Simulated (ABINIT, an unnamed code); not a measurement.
# Excitons of LiBr (Fm-3m): kernels and approximations, part 2 of 2

Aim: the absorption spectrum of LiBr (Fm-3m) with electron-hole interaction, and what each part of the kernel does.

ABINIT 10.8.3 and the unnamed code; PBE and many-body steps on it, plane waves. Known limits of the many-body steps: not at the basis limit; no spin-orbit coupling; bindings not settled in the k mesh.

So far. Step 13 (Empty states on the mesh, 8×8×8 mesh, 19 bands): On this mesh the gap is 4.986 eV.

## 14. Denser, shifted k mesh (8×8×8)

This step: Bethe-Salpeter equation on PBE with a scissors shift, plane waves, norm-conserving pseudopotentials.

run.abi reads:

```
acell 3*1.0 Angstrom
rprim 
  0.000000000000 2.750650000000 2.750650000000
  2.750650000000 0.000000000000 2.750650000000
  2.750650000000 2.750650000000 0.000000000000
ntypat 2
znucl 3 35
natom 2
typat 1 2
xred 
  0.000000000000 0.000000000000 0.000000000000
  0.500000000000 0.500000000000 0.500000000000
pp_dirpath "pseudos"
pseudos "Li.upf, Br.upf"
ecut 33
ngkpt 8 8 8
nshiftk 1
shiftk 0.11 0.21 0.31
kptopt 3
chksymbreak 0
istwfk *1
occopt 1
irdwfk 1
optdriver 99
bs_calctype 1
mbpt_sciss 2.168 eV
bs_loband 3
nband 9
bs_exchange_term 1
bs_coulomb_term 21
bs_coupling 0
bs_algorithm 2
bs_freq_mesh 0 13 0.1 eV
zcut 0.15 eV
ecuteps 3
ecutwfn 16.5
inclvkb 2
mdf_epsinf 3.42
irdden 1
bs_haydock_niter 300
bs_haydock_tol -0.02 0
indata_prefix "in"
outdata_prefix "out"
tmpdata_prefix "tmp"
```

On the command line:

```
$ OMP_NUM_THREADS=1 mpirun -n 8 abinit run.abi > log
```

This step gave:

```yaml
direct_gap_of_the_transition_levels: 7.155 eV
transitions_in_the_window: 6144
coulomb_term_of_one_mesh_cell: 0.4309 eV
```

The ε₂ has structure finer than the step of the table below, so its rows give means over 0.25 eV, whole bins alone (the curve runs from 0 to 13 eV). Peaks (eV: height): BSE 7.500: 9.07, 8.800: 6.54, 10.000: 7.74; no electron-hole interaction 8.900: 5.36, 9.700: 7.97, 10.700: 7.20; Kohn-Sham, no shift 6.700: 5.37, 7.500: 7.97, 8.600: 7.15.

Mean over the three Cartesian directions of q; broadening 0.15 eV; transition window only. Limits: finite bands, cutoff and mesh; no spin-orbit coupling; exciton not shown settled in the k mesh. ε₂ against photon energy; means over each step:

```csv
photon energy (eV),BSE,no electron-hole interaction,"Kohn-Sham, no shift"
0.25,0.00230,0.00140,0.00300
0.50,0.00463,0.00280,0.00601
0.75,0.00704,0.00421,0.00910
1.00,0.00950,0.0057,0.0123
1.25,0.0121,0.00720,0.0157
1.50,0.0149,0.00878,0.0194
1.75,0.0178,0.0104,0.0234
2.00,0.0210,0.0122,0.0278
2.25,0.0245,0.0140,0.0327
2.50,0.0284,0.0160,0.0383
2.75,0.0328,0.0181,0.0447
3.00,0.0378,0.0205,0.0523
3.25,0.0435,0.0230,0.0613
3.50,0.0502,0.0259,0.0725
3.75,0.0581,0.0290,0.0866
4.00,0.0677,0.0326,0.105
4.25,0.0795,0.0366,0.132
4.50,0.0943,0.0413,0.175
4.75,0.114,0.0467,0.271
5.00,0.139,0.0531,0.468
5.25,0.176,0.0607,0.693
5.50,0.230,0.0701,1.17
5.75,0.318,0.0818,1.81
6.00,0.485,0.0969,3.06
6.25,0.898,0.117,3.64
6.50,2.47,0.148,4.53
6.75,4.67,0.200,5.13
7.00,6.76,0.335,4.57
7.25,7.66,0.525,5.85
7.50,8.12,0.836,7.54
7.75,4.86,1.35,6.74
8.00,4.32,2.17,5.54
8.25,4.07,3.35,5.19
8.50,3.85,3.86,6.87
8.75,5.64,4.88,7.11
9.00,4.66,4.94,7.05
9.25,2.94,4.72,6.96
9.50,3.07,6.58,6.24
9.75,4.42,7.47,4.89
10.00,6.87,6.40,4.19
10.25,5.46,5.13,4.70
10.50,5.31,5.74,4.26
10.75,4.59,7.08,3.39
11.00,4.29,7.09,2.74
11.25,3.79,7.03,2.22
11.50,3.34,6.83,1.82
11.75,3.40,5.84,1.44
12.00,3.67,4.50,1.23
12.25,2.98,4.32,0.884
12.50,2.41,4.72,0.634
12.75,1.97,3.95,0.458
```

## 15. Negative scissors

run.abi reads:

```
acell 3*1.0 Angstrom
rprim 
  0.000000000000 2.750650000000 2.750650000000
  2.750650000000 0.000000000000 2.750650000000
  2.750650000000 2.750650000000 0.000000000000
ntypat 2
znucl 3 35
natom 2
typat 1 2
xred 
  0.000000000000 0.000000000000 0.000000000000
  0.500000000000 0.500000000000 0.500000000000
pp_dirpath "pseudos"
pseudos "Li.upf, Br.upf"
ecut 33
ngkpt 6 6 6
nshiftk 1
shiftk 0 0 0
kptopt 1
chksymbreak 0
istwfk *1
occopt 1
irdwfk 1
optdriver 99
bs_calctype 1
mbpt_sciss -3.0 eV
bs_loband 4
nband 7
bs_exchange_term 1
bs_coulomb_term 11
bs_coupling 0
bs_algorithm 1
bs_freq_mesh 0 5 0.05 eV
zcut 0.15 eV
ecuteps 4
ecutwfn 16.5
inclvkb 2
irdscr 1
indata_prefix "in"
outdata_prefix "out"
tmpdata_prefix "tmp"
```

The run ended normally, though the input holds a fault or crude settings.

The fault put into this input: negative scissors.

## 16. The runs together

| run | mesh | transitions | broadening (eV) | direct gap (eV) | lowest state (eV) | binding (eV) | mesh cell's term (eV) | tallest peak (eV) | height |
| --- | --- | --- | --- | --- | --- | --- | --- | --- | --- |
| excitons | 6×6×6 | 1944 | 0.15 | 7.106 | 6.412 | 0.694 | 0.620 | 7.00 | 11.1 |
| triplet (no exchange term) | 6×6×6 | 1296 | 0.15 | 7.106 | 6.384 | 0.722 | 0.620 | - | - |
| beyond Tamm-Dancoff | 6×6×6 | 864 | 0.15 | 7.106 | 6.440 | 0.666 | 0.620 | 7.10 | 10.2 |
| RPA with local fields (no direct term) | 6×6×6 | 1944 | 0.15 | 7.106 | - | - | - | 12.30 | 7.00 |
| model screening | 6×6×6 | 1944 | 0.15 | 7.106 | - | - | 0.575 | 7.20 | 9.91 |
| shifted k mesh (6×6×6) | 6×6×6 | 2592 | 0.15 | 7.193 | - | - | 0.575 | 7.10 | 9.71 |
| denser, shifted k mesh (8×8×8) | 8×8×8 | 6144 | 0.15 | 7.155 | - | - | 0.431 | 7.50 | 9.07 |

## 17. Outcome

| Property | Result |
| --- | --- |
| excitons | lowest state 6.412 eV (not settled in the k mesh) |
| triplet (no exchange term) | lowest state 6.384 eV (not settled in the k mesh) |
| beyond Tamm-Dancoff | lowest state 6.440 eV (not settled in the k mesh) |
| RPA with local fields (no direct term) | tallest peak 12.3 eV |
| model screening | tallest peak 7.2 eV |
| shifted k mesh (6×6×6) | tallest peak 7.1 eV |
| denser, shifted k mesh (8×8×8) | tallest peak 7.5 eV |

**Reading.** On the 6×6×6 mesh the lowest exciton lies at 6.412 eV, 0.694 eV below the direct gap; one cell of the mesh carries a screened Coulomb term of 0.62 eV, so this binding is not shown settled. Triplet (no exchange term), against «excitons (6×6×6)»: the lowest state moves by −0.028 eV (keys changed: nband, bs_exchange_term and bs_freq_mesh). Triplets are dark. Beyond Tamm-Dancoff, against «excitons (6×6×6)»: the lowest state moves by +0.028 eV (keys changed: bs_loband, nband, bs_coupling and bs_freq_mesh). RPA with local fields (no direct term), against «excitons (6×6×6)»: the tallest peak goes from 7.00 eV to 12.30 eV (keys changed: bs_coulomb_term, bs_algorithm, bs_haydock_niter and bs_haydock_tol). Model screening, against «excitons (6×6×6)»: the tallest peak goes from 7.00 eV to 7.20 eV (keys changed: bs_coulomb_term, bs_algorithm, irdscr, mdf_epsinf, irdden, bs_haydock_niter and bs_haydock_tol). Shifted k mesh (6×6×6), against «model screening (6×6×6)»: the tallest peak goes from 7.20 eV to 7.10 eV (keys changed: shiftk, kptopt, nband and ecuteps). Denser, shifted k mesh (8×8×8), against «shifted k mesh (6×6×6)»: the tallest peak goes from 7.10 eV to 7.50 eV (keys changed: ngkpt). For «beyond Tamm-Dancoff» the program prints the energy to 0.01 eV alone, so further digits and smaller shifts mean nothing. A rigid shift treats all transitions alike. In the G0W0 table the openings from the upper filled bands to the empty bands at the same k run from +2.17 to +2.34 eV (median +2.34), where the shift is +2.17 eV, so peaks stand off by such differences. Lines within a few meV of each other can be one level split by numerical noise, or distinct levels. Screening is static and electronic alone, and only transitions inside the band window count. The many-body steps are scalar-relativistic: spin-orbit coupling is not in them.

[Paths, hosts, dates, memory and timing lines, banners, echoed tables and standing remarks are left out of the program output.]

[Logs are printed without paths, hosts, clocks, repeated set-up lines and the standing remarks that a program may print on its own settings, such as how far it seeks lower states.]

[Runs of the session that timed out or met a known fault of the program may be left out.]

[Hosts, paths, dates, database ids (printed as entryN), source tags and the programs' standing remarks are cut or masked in the printed files.]

[G0W0 gaps are taken among the corrected bands and points alone; a level outside them can change the order at an edge.]

[Where the unnamed code stands beside ABINIT at settings called matched, ABINIT's density can come from a denser mesh and the files from another edition; pairs whose starting gaps differed by over 0.03 eV were left out, so agreement reads better than it is.]
